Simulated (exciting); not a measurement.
Two BSE runs for the Al K edge of AlBiO3, space group Pm-3m. Run A: exciting, all-electron LAPW+lo, LDA, exchange and screened direct term (singlet BSE), 4×4×4 shifted k points, 21 conduction bands, |G+q| up to 3 bohr⁻¹, full RPA screening with nempty = 44, Lorentzian half width 0.45 eV. Run B has a fault in its input.

Energy from the Kohn–Sham onset, core level to the lowest empty state found on the meshes used; one zero for both, scaled to A's maximum:

```
E (eV)     A     B
   1.5  0.01  0.02
   2.0  0.02  0.02
   2.5  0.02  0.03
   3.0  0.02  0.04
   3.5  0.03  0.05
   4.0  0.04  0.06
   4.5  0.05  0.09
   5.0  0.07  0.15
   5.5  0.12  0.32
   6.0  0.25  0.84
   6.5  0.57  1.31
   7.0  0.98  0.76
   7.5  0.83  0.41
   8.0  0.43  0.23
   8.5  0.28  0.20
   9.0  0.30  0.22
   9.5  0.29  0.21
  10.0  0.24  0.17
  10.5  0.22  0.17
  11.0  0.21  0.16
  11.5  0.18  0.15
  12.0  0.17  0.14
  12.5  0.17  0.14
  13.0  0.20  0.18
  13.5  0.25  0.21
  14.0  0.23  0.18
  14.5  0.19  0.15
  15.0  0.18  0.14
  15.5  0.16  0.13
  16.0  0.14  0.11
  16.5  0.11  0.09
  17.0  0.09  0.07
  17.5  0.08  0.07
  18.0  0.09  0.07
```

Question: What most likely went wrong in run B?

Far too few empty states in the screening (empty states in the screening from 44 to 8). Against run A the r.m.s. difference is 64 %. Moving the earlier curve by -0.7 eV leaves 22 %. The highest maximum lies at 6.4 eV (1.33), against 7.1 eV (1.00). Too few states underscreen, so the attraction is too strong. Other settings could leave a like mark; this is the change that was made.

What the underlying runs cost (exciting, LDA, LAPW, AlBiO3, 5 atoms, k-mesh 4×4×4), all on 4 MPI ranks of Arm Neoverse V2, shared host:

| run | empty bands | wall time |
| --- | --- | --- |
| SCF | – | 52 s |
| core-level BSE | 21 | 11 min |
| core-level BSE, from stored matrix elements (altered settings) | 21 | 4.5 min |

Each time is that of one step. Some steps read the files of earlier runs, which need not all be listed here.

[Banner, clock and machine lines of the logs are left out without a mark of their own.]

[Logs are printed without paths, hosts, clocks, repeated set-up lines and the standing remarks that a program may print on its own settings, such as how far it seeks lower states.]

[Hosts, paths, dates, database ids (printed as entryN), source tags and the programs' standing remarks are cut or masked in the printed files.]
